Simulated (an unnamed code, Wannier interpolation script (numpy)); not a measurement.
# CoH: cost and accuracy of the Hall conductivities, part 3 of 3

Cheaper and tighter settings are run for CoH. Which results move, and what do they cost?

unnamed code; PBEsol, plane waves, spinors with spin–orbit coupling; Wannier interpolation.

So far, gauge-invariant spread (Å²): step 3 (the Wannier set) 10.1; step 6 (overlaps and projections) 10.4; step 9 (Wannier functions) 10.6.

## (10) Sums over the zone

Level of this step: Wannier interpolation of PBEsol plane-wave DFT on spinors with spin-orbit coupling, norm-conserving fully relativistic potentials; rigid bands, intrinsic parts; majority spin along the axis (Wannier interpolation script (numpy)).

The script again builds its own model from the overlaps and sums it.

File berry.in:

```
seed = w
model = projections
fermi_energy = 18.05809
temperature = 200
threads = 2
electrons = 10
moments = 0.000 -0.000 1.161  -0.000 -0.000 0.415
meshes = 24 24 24  56 56 56  88 88 88
reduce_mesh = true
outer_window = 5.33 54.50
frozen_window = 5.33 22.06
subspace_iterations = 15
spread_steps = 150
start = atomic
broadening = 0.2
plane = -0.0 -0.5 -0.5  0 1 0  0 0 1
plane_points = 61
node_window = 0.2
node_mesh = 14
tight_binding_limit = true
bands_file = bands.tsv
path = 0 0 0  0.5 0 0.5  0.625 0.25 0.625  0.375 0.375 0.75  0 0 0  0.5 0.5 0.5
check_window = 1.5
```

Run with:

```
$ python berry.py berry.in
```

What it wrote:

```text
Wannier interpolation of Berry-phase quantities

 bands 46, functions 20, k-points 512 (8 8 8), neighbours 8
 states in the outer window: 22 to 36; frozen: 11 to 13
 subspace: Omega_I = 13.1073 A^2 after 15 iterations; least singular value of the projections 8.00e-02; spread descent 22 steps; share on the trial orbitals 0.9963
 total spread 20.4205 A^2
   n      centre (A)                     spread (A^2)
   1    0.0000    0.0000    0.0000     1.4575
   2    0.0000    0.0000    0.0000     1.4714
   3    0.0000    0.0000    0.0000     1.9608
   4    0.0000    0.0000    0.0000     1.9810
   5    0.0000    0.0000    0.0000     1.9608
   6    0.0000    0.0000    0.0000     1.9810
[...]
sums are averaged over 16 operations of the point group (8 with time reversal)
 Fermi level of the model for 10 electrons at 200 K: 18.0625 eV (+4 meV from the typed one)

 bands on the path within 1.5 eV of the Fermi level: miss against the run's own, r.m.s. 3.3 meV, largest 25 meV (700 levels)
 model ready after 15 s

 anomalous Hall conductivity at the Fermi level (S/cm)
   mesh            T = 0: yz          zx          xy    |  T: yz          zx          xy       seconds   points summed
   24   24   24          0.0         0.0      -316.5  |         0.0         0.0      -348.7       4.8     13824
   56   56   56          0.0         0.0      -313.8  |         0.0         0.0      -319.8       6.7     20480
   88   88   88          0.0         0.0      -305.4  |         0.0         0.0      -294.0      21.1     64512
 mesh 24 24 24: spin Hall z:xy x:yz y:zx     148.6     543.4     522.0; orbital    3017.1    3102.7    3079.5; Nernst   0.000   0.000  -1.583
 mesh 56 56 56: spin Hall z:xy x:yz y:zx     127.5     519.4     479.9; orbital    2998.9    3092.7    3073.8; Nernst   0.000   0.000  -0.419
 mesh 88 88 88: spin Hall z:xy x:yz y:zx     123.0     490.1     472.8; orbital    3001.2    3087.9    3071.3; Nernst   0.000   0.000  -0.397
 without the off-diagonal position elements, mesh 56 56 56, at T:         0.0         0.0      -318.9
 largest part removed by the averaging on the shifted mesh 24 24 24 (noise of model and mesh): ahc 14, shc 104, ohc 61

 at the Fermi level, T = 200 K: states below 10.000, density of states 1.241 /eV a cell
 anomalous Nernst conductivity yz zx xy (A/(m K)):     0.000     0.000    -0.397
 plasma energies xx yy zz (eV):    6.129    6.129    6.129
 spin moment of the model (muB):    0.000    0.000    1.174
 orbital moment about the atoms (muB):   0.0000   0.0000   0.0468
 spin Hall conductivity ((hbar/e) S/cm); rows current, columns field
   x         0.0        0.0        0.0
             0.0        0.0      490.1
             0.0     -472.8        0.0
   y         0.0        0.0     -490.1
             0.0        0.0        0.0
           472.8        0.0        0.0
   z         0.0      123.0        0.0
          -123.0        0.0        0.0
             0.0        0.0        0.0
 orbital (atom-centred) Hall conductivity ((hbar/e) S/cm); rows current, columns field
   x         0.0        0.0        0.0
             0.0        0.0     3087.9
             0.0    -3071.3        0.0
   y         0.0        0.0    -3087.9
             0.0        0.0        0.0
          3071.3        0.0        0.0
   z         0.0     3001.2        0.0
         -3001.2        0.0        0.0
             0.0        0.0        0.0
[...]
curvature map on 61 x 61 points: largest |Omega| x y z (A^2)       55.4       50.7       83.5

 touching points of neighbouring bands within 0.2 eV: 13 found (4 s; the search isn't exhaustive)
    k (fractional)              lower band  E-EF (eV)  Chern number
  -0.0646  -0.4262  -0.4908        9       0.109 line or unresolved
  -0.4262  -0.0646  -0.4908        9       0.109 line or unresolved
   0.0870  -0.2033   0.2903       10      -0.199 line or unresolved
  -0.2033   0.0870   0.2903       10      -0.199 line or unresolved
   0.4936   0.2033   0.2903       10      -0.199 line or unresolved
   0.2033   0.4936   0.2903       10      -0.199 line or unresolved
   0.3625   0.3625   0.0000       10       0.161       -1
  -0.3451  -0.3451   0.0000       11       0.127       -1
  -0.3625  -0.3625   0.0000       10       0.161       +1
  -0.2033  -0.4936  -0.2903       10      -0.199 line or unresolved
  -0.4936  -0.2033  -0.2903       10      -0.199 line or unresolved
  -0.0870   0.2033  -0.2903       10      -0.199 line or unresolved
   0.2033  -0.0870  -0.2903       10      -0.199 line or unresolved

 done after 60 s
```

It took 61 s on 2 threads of Arm Neoverse V2, shared host; peak memory 0.7 GiB; 1.7 min of CPU time.

The model follows the run's bands within 1.5 eV of the Fermi energy to 3.3 meV r.m.s. and 25 meV at worst, inside the 50 and 400 meV that were set as limits.

On the meshes from coarse to fine the Hall conductivity along the spin axis at 200 K reads -349, -320 and -294 S/cm. The last step changes it by about 9 %, in the same direction as the step before and not much less, so it is still drifting.

On the meshes from coarse to fine the spin Hall component z:xy at 200 K reads 149, 128 and 123 (hbar/e) S/cm. The last step changes it by about 4 %.

## (11) The runs together

| run | Hall conductivity along the spin axis (S/cm) | spin Hall conductivity ((hbar/e) S/cm) | miss along the path near the Fermi energy, r.m.s. (eV) | core-minutes |
| --- | --- | --- | --- | --- |
| 1040 eV, SCF 10×10×10, Wannier 6×6×6 | -275 | 117 | 0.0168 | 3.9 |
| 1310 eV, SCF 12×12×12, Wannier 8×8×8 | -294 | 123 | 0.00332 | 6.9 |

The runs together. Anomalous Hall conductivity against shift of the Fermi energy, zero at the neutral filling:

```
shift of the Fermi energy (eV)  1040 eV, SCF 10×10×10, Wannier 6×6×6 (S/cm)  1310 eV, SCF 12×12×12, Wannier 8×8×8 (S/cm)
                         -1.50                                        -1235                                        -1167
                         -1.40                                        -1228                                        -1252
                         -1.35                                         -890                                         -982
                         -1.25                                         -918                                         -914
                         -1.20                                         -758                                         -659
                         -1.10                                         -872                                         -522
                         -1.00                                        -2357                                        -1369
                         -0.95                                        -2920                                        -2836
                         -0.85                                        -1800                                        -2466
                         -0.75                                        -1052                                        -1331
                         -0.70                                         -793                                         -970
                         -0.60                                         -639                                         -712
                         -0.55                                         -707                                         -798
                         -0.45                                         -690                                         -683
                         -0.35                                         -490                                         -501
                         -0.30                                         -448                                         -456
                         -0.20                                         -386                                         -394
                         -0.10                                         -329                                         -347
                         -0.05                                         -291                                         -325
                          0.00                                         -275                                         -294
                          0.05                                         -229                                         -251
                          0.10                                         -165                                         -215
                          0.20                                         -122                                         -134
                          0.30                                          119                                          107
                          0.35                                          423                                          391
                          0.45                                         1393                                         1493
                          0.55                                          846                                          822
                          0.60                                          623                                          621
                          0.70                                          484                                          490
                          0.75                                          493                                          499
                          0.85                                          392                                          380
                          0.95                                          266                                          259
                          1.00                                          228                                          222
                          1.10                                          174                                          169
                          1.20                                          138                                          134
                          1.25                                          125                                          121
                          1.35                                          103                                          100
                          1.40                                         94.4                                         91.7
                          1.50                                         80.1                                         77.9
```

## (12) What came out

| Property | Result |
| --- | --- |
| Hall conductivity along the spin axis, 1040 eV, SCF 10×10×10, Wannier 6×6×6 | -275 S/cm |
| Hall conductivity along the spin axis, 1310 eV, SCF 12×12×12, Wannier 8×8×8 | -294 S/cm |

In words: Runs whose values don't stand are left out. From the first to the last of the runs compared the Hall conductivity along the spin axis goes from -275 to -294 S/cm, at 1.8 times the cost; the last two runs differ by about 19, less than the last mesh step of their own sums (26), so at the Fermi energy no effect of these settings is shown. In doubt for 1040 eV, SCF 10×10×10, Wannier 6×6×6: the spin Hall value (on the coarsest mesh the averaging over the point group removed a part that isn't small against it). In doubt for 1310 eV, SCF 12×12×12, Wannier 8×8×8: the spin Hall value (on the coarsest mesh the averaging over the point group removed a part that isn't small against it). The spin Hall value goes 117? → 123? (? marks a value in doubt). The net moment goes 1.21 → 1.16 μB, and the miss along the path 17 → 3.3 meV. Only the intrinsic part is computed; wherever there are carriers, scattering adds side-jump and skew parts of either sign. The typed magnetic state was kept; it was not shown to be the lowest, and a real sample may order otherwise. The cell comes from a database of computed structures and need not be a phase that has been made.

[Logs and program files are shortened in this print: banners, set-up blocks, solver, clock and traceback lines can be left out without a mark of their own.]

[Logs are printed without paths, hosts, clocks, repeated set-up lines and the standing remarks that a program may print on its own settings, such as how far it seeks lower states.]

[Hosts, paths, dates, database ids (printed as entryN), source tags and the programs' standing remarks are cut or masked in the printed files.]

[Where a cell is said to come from a database of computed structures, the database is the Materials Project.]

[Lattice constants of own cells that a recipe calls measured were typed without a cited source.]
